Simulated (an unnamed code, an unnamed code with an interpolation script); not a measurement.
## Ba2NaReO6 (Fm-3m): what limits a Wannier interpolation of GW

Wanted: errors and cost of interpolated bands of Ba2NaReO6 (Fm-3m) under coarser or faulty settings.

Main program and level: unnamed code; maximally localised Wannier functions, LDA, plane waves, PAW; PAW set soft_1.

### Step 1. The structure

Symmetry: Fm-3m, No. 225, cubic system. Conventional cell: a = 8.278 Å, b = 8.278 Å, c = 8.278 Å, α = 90.00°, β = 90.00°, γ = 90.00°. Na has 6 O at 2.28 Å nearest. Nearest to Ba lie 12 O at 2.93 Å. Nearest to Re lie 6 O at 1.85 Å. Nearest to O lie 1 Re at 1.85 Å and 1 Na at 2.28 Å and 4 Ba at 2.93 Å. Farther neighbours and most contacts between anions are not listed.

The cell and positions come from the Crystallography Open Database and are kept as given unless a step says otherwise. Spin-orbit coupling is left out unless a step names it.

### Step 2. Wannier model on 8×8×8

Input file input.yaml:

```yaml
crystal:
  lattice:
    - [0.0, 4.139, 4.139]
    - [4.139, 0.0, 4.139]
    - [4.139, 4.139, 0.0]
  atoms:
    - { symbol: Na, position: [0.5, 0.5, 0.5] }
    - { symbol: Ba, position: [0.25, 0.25, 0.25] }
    - { symbol: Ba, position: [0.75, 0.75, 0.75] }
    - { symbol: Re, position: [0.0, 0.0, 0.0] }
    - { symbol: O, position: [0.776, 0.224, 0.224] }
    - { symbol: O, position: [0.224, 0.776, 0.224] }
    - { symbol: O, position: [0.224, 0.776, 0.776] }
    - { symbol: O, position: [0.776, 0.224, 0.776] }
    - { symbol: O, position: [0.224, 0.224, 0.776] }
    - { symbol: O, position: [0.776, 0.776, 0.224] }
kpoints:
  mp_grid: { grid: [4, 4, 4] }
hamiltonian:
  xc: lda
  pseudopotentials: { kind: paw, paw: { folder: soft_1 }, xc_functional: pbe }
scf:
  occupations: { method: fixed }
  n_extra_bands: 75
output:
  wannier:
    kmesh: [8, 8, 8]
    projections: [{ species: O, l: p, shell: 2 }, { species: Re, l: d, shell: 5 }]
    minimise: true
    write_hr: true
    seedname: w
    conv_tol: 1.0e-06
    max_iter: 20000
    stability_check: false
    disentanglement:
      window: [5.25, 18.14]
      frozen_window: [5.25, 13.1]
      conv_tol: 1.0e-08
```

Launch:

```console
$ dft run input.yaml --threads 8 --pin off --max-ram 18432MiB --backend cpu --events-out ev --progress --plain --runs-dir out
```

Numbers of over 12 decimals in the logs are rounded to 6 here.

Output:

```text
scf.n_extra_bands = 75 over 40 filled bands (N_el = 80.0): the run solves 115 bands
Engine: dft, x86_64-unknown-linux-gnu
Pseudopotentials: kind: paw
Pseudopotential: Na, paw, valence charge 9, recommended cutoff 420 eV (normal), soft_1/Na.paw
Pseudopotential: Ba, paw, valence charge 10, recommended cutoff 420 eV (normal), soft_1/Ba.paw
Pseudopotential: Re, paw, valence charge 15, recommended cutoff 420 eV (normal), soft_1/Re.paw
Pseudopotential: O, paw, valence charge 6, recommended cutoff 420 eV (normal), soft_1/O.paw
Functional definition: SPW92
  exchange = slater_x
  correlation = pw_c
Crystal: 10 atoms, lattice volume = 141.813 Å³
Basis set: ecut = 420 eV, 2733 PW (Γ)
Bands: 115, of which v1, the nominal top of the filled ones, is band 40 counted from 1 (39 counted from 0)
Symmetry: 48 space group operations
Space group: Fm-3m (ITA 225), of the structure as read, at distance tolerance 5.2e-5 Å
k-points: 8 of 64
Non-local potential: Na, projectors of the file, l = 0: 3, l = 1: 2, l = 2: 1
Non-local potential: Ba, projectors of the file, l = 0: 3, l = 1: 2, l = 2: 2, l = 3: 2
Non-local potential: Re, projectors of the file, l = 0: 3, l = 1: 2, l = 2: 2, l = 3: 1
Non-local potential: O, projectors of the file, l = 0: 2, l = 1: 2, l = 2: 1
PAW form: soft (Blöchl's): semilocal exchange-correlation on the pseudo side does not see the compensation charge
PAW frozen core: Na, regenerated for the run's functional, and the local potential with it (the file was generated under x = pbe(κ = 0.804, μ = 0.219515), c = pbe(β = 0.066725))
PAW frozen core: Ba, regenerated for the run's functional, and the local potential with it (the file was generated under x = pbe(κ = 0.804, μ = 0.219515), c = pbe(β = 0.066725))
PAW frozen core: Re, regenerated for the run's functional, and the local potential with it (the file was generated under x = pbe(κ = 0.804, μ = 0.219515), c = pbe(β = 0.066725))
PAW frozen core: O, regenerated for the run's functional, and the local potential with it (the file was generated under x = pbe(κ = 0.804, μ = 0.219515), c = pbe(β = 0.066725))
PAW one-centre angular grid: Na, 110 points (default); XC on 64 Gauss nodes
PAW one-centre angular grid: Ba, 194 points (default); XC on 64 Gauss nodes
PAW one-centre angular grid: Re, 590 points (default); XC on 64 Gauss nodes
PAW one-centre angular grid: O, 110 points (default); XC on 64 Gauss nodes
Initial density: superposition of atomic densities (chi_scale 0.1, normalization cell, long waves kept (reshape's long-wave potential 0.01 eV rms))
Initial wavefunctions: pseudopotential atomic-orbital guess
Functional: x = slater, c = lda
SCF iter   1: F=—  HF=-26979.631606 eV  |F-HF|=—  |Δ(HF+E_count)|=         —  Δρ=7.74e-2  dr2=1.77e1  ethr=3.10e-3  ⟨swp⟩=4.6  Hψ=3229  notcnv=0  defer=563
preconditioner: auto → Resta (q_TF=auto, 2.480 Å⁻¹)  ε∞=2.1  [insulator: Δε(μ)=3.160 eV  Ē_g=24.428 eV  n_scr=26 (ndim 8)  ℏωp=25.3 eV  f_vac=0.000  ε∞_Penn≈2.1]
SCF iter   2: F=—  HF=-26975.612394 eV  |F-HF|=—  |Δ(HF+E_count)|=    4.02e0  Δρ=3.57e-2  dr2=2.59e0  ethr=3.10e-3  ⟨swp⟩=3.0  Hψ=1416  notcnv=0  defer=576
SCF iter   3: F=—  HF=-26975.225349 eV  |F-HF|=—  |Δ(HF+E_count)|=   3.87e-1  Δρ=1.92e-2  dr2=5.28e-1  ethr=3.10e-3  ⟨swp⟩=2.0  Hψ=1088  notcnv=0  defer=565
SCF iter   4: F=—  HF=-26975.157719 eV  |F-HF|=—  |Δ(HF+E_count)|=   6.76e-2  Δρ=8.19e-3  dr2=6.85e-2  ethr=6.60e-4  ⟨swp⟩=2.0  Hψ=619  notcnv=0  defer=577
SCF iter   5: F=—  HF=-26975.150181 eV  |F-HF|=—  |Δ(HF+E_count)|=   7.54e-3  Δρ=2.27e-3  dr2=5.89e-3  ethr=8.57e-5  ⟨swp⟩=2.0  Hψ=832  notcnv=0  defer=579
SCF iter   6: F=—  HF=-26975.150068 eV  |F-HF|=—  |Δ(HF+E_count)|=   1.14e-4  Δρ=3.40e-4  dr2=1.36e-4  ethr=7.37e-6  ⟨swp⟩=2.0  Hψ=529  notcnv=0  defer=579
SCF iter   7: F=—  HF=-26975.150105 eV  |F-HF|=—  |Δ(HF+E_count)|=   3.69e-5  Δρ=4.68e-5  dr2=2.56e-6  ethr=1.71e-7  ⟨swp⟩=2.5  Hψ=642  notcnv=0  defer=563
SCF iter   8: F=—  HF=-26975.150111 eV  |F-HF|=—  |Δ(HF+E_count)|=   6.55e-6  Δρ=7.09e-6  dr2=6.83e-8  ethr=1.25e-10  ⟨swp⟩=11.5  Hψ=7825  notcnv=0
SCF iter   9: F=-26975.150111 eV  HF=-26975.150111 eV  |F-HF|=4.38e-9  |Δ(HF+E_count)|=   5.01e-9  Δρ=2.15e-6  dr2=4.64e-9  ethr=8.53e-11  ⟨swp⟩=1.0  Hψ=1537  notcnv=0
SCF 1 converged in 9 iterations: F = -26975.150111 eV  dr2 = 4.64e-9
[...]
NSCF: frozen V_eff on 32 k-points
the Wannier pass solved 32 of the 512 points of its mesh, and has the states at the others by symmetry: states obtained by the crystal's operations at points that were solved too leave a residual of 5.52e-13 eV (read by the count's bands and the next), within 5.56e-6 eV
SCF converged after 9 iterations
Free energy (F): -26975.150111 eV
Harris-Foulkes:  -26975.150111 eV  (|F-HF|=4.38e-9)
Internal energy: -26975.150111 eV  (E = F + TS)
E sigma→0 (E₀):  -26975.150111 eV
Fermi energy:    8.397039 eV
--- Per-component energies (eV) ---
  E_band       = -469.093510
  E_kinetic    = 1961.895226
  E_local      = -5743.366484  (includes V_loc(G=0)·N_el)
  E_nonlocal   = 877.941627
  E_hartree    = 2090.665751
  E_xc         = -1208.352633
  E_vxc        = -1140.874018  (∫ρ·V_xc dr)
  E_paw        = -19682.504882  (= ΣΔE_a)
  E_vpaw       = -606.025952  (= ΣTr[D̂ρ^β])
  E_aug_tail   = 0.004918  (compensation charges beyond the density's cutoff)
  E_ewald      = -5273.040263
  E_core_change = 1.606629  (= ΣΔE_core)
  E_smearing   = -0.000000  (= −TS)
  E_closure    = 0.000000  (closes the sum)
  Σ components = -26975.150111   (vs F -26975.150111, Δ=0.00e0)
--- Band table (eV; the first three rows and the last of 8) ---
  k-point 0: bands = [... 36 lower, 7.9594, 8.3970, 8.3970, 8.3970, 11.1619, 11.1619, 11.1619, 13.1083, ... 71 higher]
  k-point 1: bands = [... 36 lower, 7.8528, 8.2335, 8.2335, 8.2796, 11.1057, 11.2279, 11.2279, 13.8049, ... 71 higher]
  k-point 2: bands = [... 36 lower, 7.8467, 7.9795, 7.9795, 8.1332, 11.0813, 11.2599, 11.2599, 15.1072, ... 71 higher]
  k-point 7: bands = [... 36 lower, 7.6270, 7.6445, 8.0818, 8.0818, 11.0541, 11.0541, 11.6155, 15.2170, ... 71 higher]
Error: <dir> a combination of the trial orbitals is all but absent from every band inside the outer window at ik = 36: its weight there is 5.1e-15 of the largest combination's or less, which the computation cannot tell from zero, so that the projections give no starting gauge (the trial orbitals are those of output.wannier.projections, and ik = 36 is k-point 37 of the .win and .amn files); widen output.wannier.disentanglement.window
```

Elapsed: 22 s, on 8 threads of AMD EPYC 7B13 (Zen 3), shared host; peak memory 3.6 GiB.

In the SCF lines HF is the Harris–Foulkes energy and dr2 the Hartree energy of the density residual, in eV; the loop may stop once dr2 is under the threshold and the program's other checks hold. Hψ counts applications of the Hamiltonian.

The run ended with an error after its SCF cycle had converged; no result of it is taken.

The program's message: “Error: <dir> a combination of the trial orbitals is all but absent from every band inside the outer window at ik = 36: its weight there is 5.1e-15 of the largest combination's or less, which the compu …”

### Step 3. Wannier model on 8×8×8

input.yaml: that of step 2 with these lines changed.

```diff
@@ -35,3 +35,3 @@
     disentanglement:
-      window: [5.25, 18.14]
+      window: [5.25, 18.36]
       frozen_window: [5.25, 13.1]
```

Output:

```text
scf.n_extra_bands = 75 over 40 filled bands (N_el = 80.0): the run solves 115 bands
Engine: dft, x86_64-unknown-linux-gnu
Pseudopotentials: kind: paw
Pseudopotential: Na, paw, valence charge 9, recommended cutoff 420 eV (normal), soft_1/Na.paw
Pseudopotential: Ba, paw, valence charge 10, recommended cutoff 420 eV (normal), soft_1/Ba.paw
Pseudopotential: Re, paw, valence charge 15, recommended cutoff 420 eV (normal), soft_1/Re.paw
Pseudopotential: O, paw, valence charge 6, recommended cutoff 420 eV (normal), soft_1/O.paw
Functional definition: SPW92
  exchange = slater_x
  correlation = pw_c
Crystal: 10 atoms, lattice volume = 141.813 Å³
Basis set: ecut = 420 eV, 2733 PW (Γ)
Bands: 115, of which v1, the nominal top of the filled ones, is band 40 counted from 1 (39 counted from 0)
Symmetry: 48 space group operations
Space group: Fm-3m (ITA 225), of the structure as read, at distance tolerance 5.2e-5 Å
k-points: 8 of 64
Non-local potential: Na, projectors of the file, l = 0: 3, l = 1: 2, l = 2: 1
Non-local potential: Ba, projectors of the file, l = 0: 3, l = 1: 2, l = 2: 2, l = 3: 2
Non-local potential: Re, projectors of the file, l = 0: 3, l = 1: 2, l = 2: 2, l = 3: 1
Non-local potential: O, projectors of the file, l = 0: 2, l = 1: 2, l = 2: 1
PAW form: soft (Blöchl's): semilocal exchange-correlation on the pseudo side does not see the compensation charge
PAW frozen core: Na, regenerated for the run's functional, and the local potential with it (the file was generated under x = pbe(κ = 0.804, μ = 0.219515), c = pbe(β = 0.066725))
[...]
SCF converged after 9 iterations
Free energy (F): -26975.150111 eV
Harris-Foulkes:  -26975.150111 eV  (|F-HF|=4.38e-9)
Internal energy: -26975.150111 eV  (E = F + TS)
E sigma→0 (E₀):  -26975.150111 eV
Fermi energy:    8.397039 eV
--- Per-component energies (eV) ---
  E_band       = -469.093510
  E_kinetic    = 1961.895226
  E_local      = -5743.366484  (includes V_loc(G=0)·N_el)
  E_nonlocal   = 877.941627
  E_hartree    = 2090.665751
  E_xc         = -1208.352633
  E_vxc        = -1140.874018  (∫ρ·V_xc dr)
  E_paw        = -19682.504882  (= ΣΔE_a)
  E_vpaw       = -606.025952  (= ΣTr[D̂ρ^β])
  E_aug_tail   = 0.004918  (compensation charges beyond the density's cutoff)
  E_ewald      = -5273.040263
  E_core_change = 1.606629  (= ΣΔE_core)
  E_smearing   = -0.000000  (= −TS)
  E_closure    = 0.000000  (closes the sum)
  Σ components = -26975.150111   (vs F -26975.150111, Δ=0.00e0)
--- Band table (eV; the first three rows and the last of 8) ---
  k-point 0: bands = [... 36 lower, 7.9594, 8.3970, 8.3970, 8.3970, 11.1619, 11.1619, 11.1619, 13.1083, ... 71 higher]
  k-point 1: bands = [... 36 lower, 7.8528, 8.2335, 8.2335, 8.2796, 11.1057, 11.2279, 11.2279, 13.8049, ... 71 higher]
  k-point 2: bands = [... 36 lower, 7.8467, 7.9795, 7.9795, 8.1332, 11.0813, 11.2599, 11.2599, 15.1072, ... 71 higher]
  k-point 7: bands = [... 36 lower, 7.6270, 7.6445, 8.0818, 8.0818, 11.0541, 11.0541, 11.6155, 15.2170, ... 71 higher]
Error: <dir> a combination of the trial orbitals is all but absent from every band inside the outer window at ik = 36: its weight there is 5.1e-15 of the largest combination's or less, which the computation cannot tell from zero, so that the projections give no starting gauge (the trial orbitals are those of output.wannier.projections, and ik = 36 is k-point 37 of the .win and .amn files); widen output.wannier.disentanglement.window
```

Wall time 23 s (8 threads); peak memory 3.7 GiB.

The run ended with an error after its SCF cycle had converged; no result of it is taken.

The program's message: “Error: <dir> a combination of the trial orbitals is all but absent from every band inside the outer window at ik = 36: its weight there is 5.1e-15 of the largest combination's or less, which the compu …”

### Step 4. Wannier model on 8×8×8

Localised functions give a small Hamiltonian that interpolates between mesh points at no cost.

input.yaml: that of step 3 with these lines changed.

```diff
@@ -35,4 +35,4 @@
     disentanglement:
-      window: [5.25, 18.36]
-      frozen_window: [5.25, 13.1]
+      window: [3.06, 18.09]
+      frozen_window: [3.06, 13.1]
       conv_tol: 1.0e-08
```

Output:

```text
[...]
Crystal: 10 atoms, lattice volume = 141.813 Å³
Basis set: ecut = 420 eV, 2733 PW (Γ)
Bands: 115, of which v1, the nominal top of the filled ones, is band 40 counted from 1 (39 counted from 0)
Symmetry: 48 space group operations
[...]
k-points: 8 of 64
[...]
SCF iter   1: F=—  HF=-26979.631606 eV  |F-HF|=—  |Δ(HF+E_count)|=         —  Δρ=7.74e-2  dr2=1.77e1  ethr=3.10e-3  ⟨swp⟩=4.6  Hψ=3229  notcnv=0  defer=563
[...]
SCF iter   9: F=-26975.150111 eV  HF=-26975.150111 eV  |F-HF|=4.38e-9  |Δ(HF+E_count)|=   5.01e-9  Δρ=2.15e-6  dr2=4.64e-9  ethr=8.53e-11  ⟨swp⟩=1.0  Hψ=1537  notcnv=0
SCF 1 converged in 9 iterations: F = -26975.150111 eV  dr2 = 4.64e-9
[...]
NSCF: frozen V_eff on 32 k-points
[...]
SCF converged after 9 iterations
Free energy (F): -26975.150111 eV
[...]
Internal energy: -26975.150111 eV  (E = F + TS)
E sigma→0 (E₀):  -26975.150111 eV
Fermi energy:    8.397039 eV
[...]
--- Band table (eV; the first three rows and the last of 8) ---
  k-point 0: bands = [... 36 lower, 7.9594, 8.3970, 8.3970, 8.3970, 11.1619, 11.1619, 11.1619, 13.1083, ... 71 higher]
  k-point 1: bands = [... 36 lower, 7.8528, 8.2335, 8.2335, 8.2796, 11.1057, 11.2279, 11.2279, 13.8049, ... 71 higher]
  k-point 2: bands = [... 36 lower, 7.8467, 7.9795, 7.9795, 8.1332, 11.0813, 11.2599, 11.2599, 15.1072, ... 71 higher]
  k-point 7: bands = [... 36 lower, 7.6270, 7.6445, 8.0818, 8.0818, 11.0541, 11.0541, 11.6155, 15.2170, ... 71 higher]
Wannier search: line search 1 of at most 20000: gauge-dependent spread (as the search counts it) 0.8821343 Å², largest recent change 5.4e-2 Å² against conv_tol 1.0e-6 Å², 0 stops escaped
```

Run time: 25 s. Hardware: 8 threads; peak memory 3.6 GiB; 1.9 min of CPU time.

This step gave:

```
gauge-invariant spread     : 29.92 Å²
diagonal spread            : 0.001297 Å²
off-diagonal spread        : 0.6910 Å²
total spread               : 30.61 Å²
least projectability       : 0.4053
localisation steps         : 50
disentanglement steps      : 223
r.m.s. interpolation error : 5.21e-5 eV
r.m.s. error near the gap  : 5.94e-5 eV
```

Near the gap the model misses directly solved bands by 0.1 meV r.m.s. and by 0 meV at most in the window tested. This tests the starting bands, not the corrections carried with them.

Frozen up to 4.70 eV; above it the model need not follow the bands. The electronic bands at the labelled points (eV, zero at the valence-band top):

```csv
point,band 37,band 38,band 39,band 40,band 41,band 42,band 43,band 44
Γ,-0.44,0.00,0.00,0.00,2.76,2.76,2.76,9.17
halfway,-0.64,-0.27,-0.27,-0.02,2.41,3.01,3.01,8.38
X,-0.72,-0.67,-0.67,-0.05,2.10,3.23,3.23,7.43
halfway,-0.69,-0.69,-0.66,-0.08,2.18,3.17,3.19,7.52
U,-0.64,-0.59,-0.59,-0.17,2.38,3.03,3.11,7.78
jump to K,-0.64,-0.59,-0.59,-0.17,2.38,3.03,3.11,7.78
halfway,-0.59,-0.23,-0.22,-0.17,2.70,2.85,2.86,8.81
Γ,-0.44,0.00,0.00,0.00,2.76,2.76,2.76,9.17
halfway,-0.54,-0.16,-0.16,-0.12,2.71,2.83,2.83,8.96
L,-0.55,-0.42,-0.42,-0.26,2.68,2.86,2.86,8.75
halfway,-0.63,-0.53,-0.36,-0.30,2.69,2.75,3.04,8.25
W,-0.77,-0.75,-0.32,-0.32,2.66,2.66,3.22,7.82
halfway,-0.74,-0.72,-0.58,-0.12,2.27,3.05,3.22,7.60
X,-0.72,-0.67,-0.67,-0.05,2.10,3.23,3.23,7.43
```

The same for Kohn-Sham, solved directly:

```csv
point,band 37,band 38,band 39,band 40,band 41,band 42,band 43,band 44
Γ,-0.44,0.00,0.00,0.00,2.76,2.76,2.76,4.71
X,-0.72,-0.67,-0.67,-0.05,2.10,3.23,3.23,6.21
U,-0.64,-0.59,-0.59,-0.17,2.38,3.03,3.11,6.58
K,-0.64,-0.59,-0.59,-0.17,2.38,3.03,3.11,6.58
Γ,-0.44,0.00,0.00,0.00,2.76,2.76,2.76,4.71
L,-0.55,-0.42,-0.42,-0.26,2.68,2.86,2.86,6.71
W,-0.77,-0.75,-0.32,-0.32,2.66,2.66,3.22,6.82
X,-0.72,-0.67,-0.67,-0.05,2.10,3.23,3.23,6.21
```

(Continued in part 2 of 2.)

[Paths, hosts, dates, memory and timing lines, banners, echoed tables and standing remarks are left out of the program output.]

[Logs are printed without paths, hosts, clocks, repeated set-up lines and the standing remarks that a program may print on its own settings, such as how far it seeks lower states.]

[Runs of the session that timed out or met a known fault of the program may be left out.]

[Hosts, paths, dates, database ids (printed as entryN), source tags and the programs' standing remarks are cut or masked in the printed files.]
